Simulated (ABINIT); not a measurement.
# Excitons of BeS (F-43m): kernels and approximations, part 3 of 3

Aim: the absorption spectrum of BeS (F-43m) with electron-hole interaction, and what each part of the kernel does.

ABINIT 10.8.3.22 (patched build); PBE and many-body steps on it, plane waves. Known limits of the many-body steps: not at the basis limit; coarse k mesh; bindings not settled in the k mesh.

So far. Step 12 (Empty states on the mesh, 8×8×8 mesh, 19 bands): On this mesh the gap is 3.162 eV.

The database entry behind the starting cell differs from later determinations by our own check (0.1 to 0.3 % short, probably kX units), so it need not match the best structure at ambient conditions.

### Step 13. Denser, shifted k mesh (8×8×8)

This step: Bethe-Salpeter equation on PBE with a scissors shift, plane waves, norm-conserving pseudopotentials.

Contents of run.abi:

```
acell 3*1.0 Angstrom
rprim 
  0.000000000000 2.425000000000 2.425000000000
  2.425000000000 0.000000000000 2.425000000000
  2.425000000000 2.425000000000 -0.000000000000
ntypat 2
znucl 4 16
natom 2
typat 1 2
xred 
  0.000000000000 0.000000000000 0.000000000000
  0.250000000000 0.250000000000 0.250000000000
pp_dirpath "pseudos"
pseudos "Be.upf, S.upf"
ecut 38
ngkpt 8 8 8
nshiftk 1
shiftk 0.11 0.21 0.31
kptopt 3
chksymbreak 0
istwfk *1
occopt 1
irdwfk 1
optdriver 99
bs_calctype 1
mbpt_sciss 1.258 eV
bs_loband 3
nband 9
bs_exchange_term 1
bs_coulomb_term 21
bs_coupling 0
bs_algorithm 2
bs_freq_mesh 0 13 0.1 eV
zcut 0.15 eV
ecuteps 3
ecutwfn 19
inclvkb 2
mdf_epsinf 5.73
irdden 1
bs_haydock_niter 300
bs_haydock_tol -0.02 0
indata_prefix "in"
outdata_prefix "out"
tmpdata_prefix "tmp"
```

Started as:

```sh
$ abinit run.abi > log
```

Numbers of over 12 decimals in the logs are rounded to 6 here.

The program printed:

```text
.Version 10.8.3.22 of ABINIT. v10.8.2 released Aug 2026.

 Symmetries : space group F-4 3 m (#216); Bravais cF (face-center cubic)
[... echo of the input left out ...]
== DATASET  1 ==================================================================
-   mpi_nproc: 1, omp_nthreads: -1 (-1 if OMP is not activated)

--- !DatasetInfo
iteration_state: {dtset: 1, }
dimensions: {natom: 2, nkpt: 512, mband: 9, nsppol: 1, nspinor: 1, nspden: 1, mpw: 772, }
cutoff_energies: {ecut:  19.0, pawecutdg:  -1.0, }
[...]
0.1000   5.5100   0.0025   4.8586   0.0015   5.2807   0.0022
   0.2000   5.5125   0.0051   4.8602   0.0031   5.2828   0.0043
[...]
0.8000   5.5637   0.0208   4.8914   0.0126   5.3267   0.0178
   0.9000   5.5784   0.0235   4.9004   0.0143   5.3393   0.0201

== END DATASET(S) ==============================================================
================================================================================

 -outvars: echo values of variables after computation  --------
           etotal      0.0000000000E+00
            nband           9
             nkpt         512
          spgroup         216
 [... the other variables as echoed above ...]

 Calculation completed.
```

This step gave:

- direct gap of the transition levels: 6.894 eV
- transitions in the window: 6144
- Coulomb term of one mesh cell: 0.2918 eV

### Step 14. First band above the last

run.abi, as its differences from that of step 13:

```diff
@@ -15,6 +15,6 @@
 ecut 38
-ngkpt 8 8 8
+ngkpt 4 4 4
 nshiftk 1
-shiftk 0.11 0.21 0.31
-kptopt 3
+shiftk 0 0 0
+kptopt 1
 chksymbreak 0
@@ -26,17 +26,14 @@
 mbpt_sciss 1.258 eV
-bs_loband 3
-nband 9
+bs_loband 8
+nband 7
 bs_exchange_term 1
-bs_coulomb_term 21
+bs_coulomb_term 11
 bs_coupling 0
-bs_algorithm 2
-bs_freq_mesh 0 13 0.1 eV
+bs_algorithm 1
+bs_freq_mesh 0 10 0.1 eV
 zcut 0.15 eV
-ecuteps 3
+ecuteps 4
 ecutwfn 19
 inclvkb 2
-mdf_epsinf 5.73
-irdden 1
-bs_haydock_niter 300
-bs_haydock_tol -0.02 0
+irdscr 1
 indata_prefix "in"
```

Started as:

```sh
$ abinit run.abi > log
```

The program printed:

```text
.Version 10.8.3.22 of ABINIT. v10.8.2 released Aug 2026.

 Symmetries : space group F-4 3 m (#216); Bravais cF (face-center cubic)
================================================================================
 Values of the parameters that define the memory need of the present run
     intxc =       0    ionmov =       0      iscf =       7    lmnmax =       6
     lnmax =       6     mgfft =      27  mpssoang =       3    mqgrid =    3001
     natom =       2  nloc_mem =       1    nspden =       1   nspinor =       1
    nsppol =       1      nsym =      24    n1xccc =    2501    ntypat =       2
    occopt =       1   xclevel =       2
-    mband =           7        mffmem =           1         mkmem =           8
       mpw =         778          nfft =       19683          nkpt =           8
================================================================================
  Rough estimation (10% accuracy) of disk space for files :
================================================================================

--------------------------------------------------------------------------------
------------- Echo of variables that govern the present computation ------------
--------------------------------------------------------------------------------
 -outvars: echo values of preprocessed input variables --------
            acell      1.8897261259E+00  1.8897261259E+00  1.8897261259E+00 Bohr

     bs_algorithm           1
     bs_freq_mesh      0.00000000E+00  3.67493222E-01  3.67493222E-03 Hartree
        bs_loband           8
      chksymbreak           0
             ecut      1.90000000E+01 Hartree
          ecuteps      4.00000000E+00 Hartree
          ecutwfn      1.90000000E+01 Hartree
-          fftalg         112
           irdscr           1
[...]
8)    -2.50000000E-01  5.00000000E-01  2.50000000E-01       0.09375

 Together with 24 symmetry operations and time-reversal symmetry
 yields    64 points in the full Brillouin Zone.

 vcoul_init : cutoff-mode = AUXILIARY_FUNCTION
 q-points for optical limit:   1
     1)      0.000010    0.000020    0.000030
 setmesh: FFT mesh size selected  =    20x   20x   20
          total number of points  =         8000

 ==== Fundamental parameters for the solution of the Bethe-Salpeter equation: ====
 Algorithm: Direct diagonalization.
 Dimension of the v, W matrices,  npweps  = 65
 Cutoff for the wavefunctions,    npwwfn  = 749
 Number of k-points in the IBZ,   nkibz   = 8
 Highest empty band included,     nband   = 7
 === Spin UP ===
 Number of resonant transitions          0
 Lowest occupied state                   8
 Highest occupied state                  5
 Lowest unoccupied state                 6
 Highest unoccupied state                7
 Minimum frequency [eV]           Emin    =   0.00
 Maximum frequency [eV]           Emax    =  10.00
 Frequency step [eV]              dE      =   0.10
 Lorentzian broadening [eV]       eta     =   0.15
 RPA L0 with KS energies and KS wavefunctions
 Scissors operator energy [eV] =          1.26
 Local fields effects (v term) included
 Excitonic effects (W term) included
 Full W_GG' included
 W is read from an external SCR file
 Resonant-only calculation (Hermitian case)

 Calculating epsilon_Macro(q-->0,w), along the following directions:
 q = (  0.842171  0.000000  0.000000) [r.l.u.]
 q = (  0.000000  0.842171  0.000000) [r.l.u.]
 q = (  0.000000  0.000000  0.842171) [r.l.u.]
 q = (  0.000000  0.729341  0.729341) [r.l.u.]
 q = (  0.729341  0.000000  0.729341) [r.l.u.]
 q = (  0.729341  0.729341  0.000000) [r.l.u.]
 Number of electrons calculated from density =    9.9902; Expected =   10.0000
 average of density, n =  0.051905
 r_s =    1.6630
 omega_plasma =   21.9766 [eV]

. Writing resonant excitonic Hamiltonian on file out_BSR; file size=   0.00 [Gb].

--- !ERROR
message: |
    Wrong number of transitions: my_hsize= 0

--- from the log ---
Wrong number of transitions: my_hsize= 0
```

The run stopped with an error.

The program's words: Wrong number of transitions: my_hsize= 0

The fault put into this input: a window without a filled band.

### Step 15. The runs together

```
                                   run   mesh  transitions  broadening (eV)  direct gap (eV)  lowest state (eV)  binding (eV)  mesh cell's term (eV)  tallest peak (eV)  height
                              excitons  4×4×4          768             0.15            6.923              6.268         0.654                  0.584               6.30    43.9
            triplet (no exchange term)  4×4×4          768             0.15            6.923              6.130         0.792                  0.584                  -       -
                   beyond Tamm-Dancoff  4×4×4          768             0.15            6.923              6.270         0.653                  0.584               6.30    42.8
RPA with local fields (no direct term)  4×4×4          768             0.15            6.923                  -             -                      -               8.00    24.1
                       model screening  4×4×4          768             0.15            6.923                  -             -                  0.584               6.40    34.2
        denser, shifted k mesh (6×6×6)  6×6×6         2592             0.15            6.884                  -             -                  0.389               6.70    24.2
        denser, shifted k mesh (8×8×8)  8×8×8         6144             0.15            6.894                  -             -                  0.292               6.70    23.0
```

### Step 16. Outcome

```json
{
  "excitons": "lowest state 6.268 eV (not settled in the k mesh)",
  "triplet (no exchange term)": "lowest state 6.130 eV (not settled in the k mesh)",
  "beyond Tamm-Dancoff": "lowest state 6.270 eV (not settled in the k mesh)",
  "RPA with local fields (no direct term)": "tallest peak 8.0 eV",
  "model screening": "tallest peak 6.4 eV",
  "denser, shifted k mesh (6×6×6)": "tallest peak 6.7 eV",
  "denser, shifted k mesh (8×8×8)": "tallest peak 6.7 eV"
}
```

On the 4×4×4 mesh the lowest exciton lies at 6.268 eV, 0.654 eV below the direct gap; one cell of the mesh carries a screened Coulomb term of 0.58 eV, so this binding is not shown settled. The rigid shift leaves the direct gap −0.31 eV from the G0W0 value, so all exciton energies with it are off by about as much; bindings are little touched. Triplet (no exchange term), against «excitons (4×4×4)»: the lowest state moves by −0.138 eV (keys changed: bs_exchange_term and bs_freq_mesh). Triplets are dark. Beyond Tamm-Dancoff, against «excitons (4×4×4)»: the lowest state stays within 0.01 eV (keys changed: bs_coupling and bs_freq_mesh). RPA with local fields (no direct term), against «excitons (4×4×4)»: the tallest peak goes from 6.30 eV to 8.00 eV (keys changed: bs_coulomb_term, bs_algorithm, bs_haydock_niter and bs_haydock_tol). Model screening, against «excitons (4×4×4)»: the tallest peak goes from 6.30 eV to 6.40 eV (keys changed: bs_coulomb_term, bs_algorithm, irdscr, mdf_epsinf, irdden, bs_haydock_niter and bs_haydock_tol). Denser, shifted k mesh (6×6×6), against «model screening (4×4×4)»: the tallest peak goes from 6.40 eV to 6.70 eV (keys changed: ngkpt, shiftk, kptopt and ecuteps). Denser, shifted k mesh (8×8×8), against «denser, shifted k mesh (6×6×6)»: the tallest peak stays (keys changed: ngkpt). For «beyond Tamm-Dancoff» the program prints the energy to 0.01 eV alone, so further digits and smaller shifts mean nothing. A rigid shift treats all transitions alike. In the G0W0 table the openings from the upper filled bands to the empty bands at the same k run from +1.48 to +1.78 eV (median +1.78), where the shift is +1.26 eV, so peaks stand off by such differences. Lines within a few meV of each other can be one level split by numerical noise, or distinct levels. Screening is static and electronic alone, and only transitions inside the band window count. The 4×4×4 mesh is coarse for this cell, which bears on the long-range parts of exchange and screening.

[Paths, hosts, dates, memory and timing lines, banners, echoed tables and standing remarks are left out of the program output.]

[Logs are printed without paths, hosts, clocks, repeated set-up lines and the standing remarks that a program may print on its own settings, such as how far it seeks lower states.]

[Runs of the session that timed out or met a known fault of the program may be left out.]

[Hosts, paths, dates, database ids (printed as entryN), source tags and the programs' standing remarks are cut or masked in the printed files.]

[G0W0 gaps are taken among the corrected bands and points alone; a level outside them can change the order at an edge.]

[Where the unnamed code stands beside ABINIT at settings called matched, ABINIT's density can come from a denser mesh and the files from another edition; pairs whose starting gaps differed by over 0.03 eV were left out, so agreement reads better than it is.]
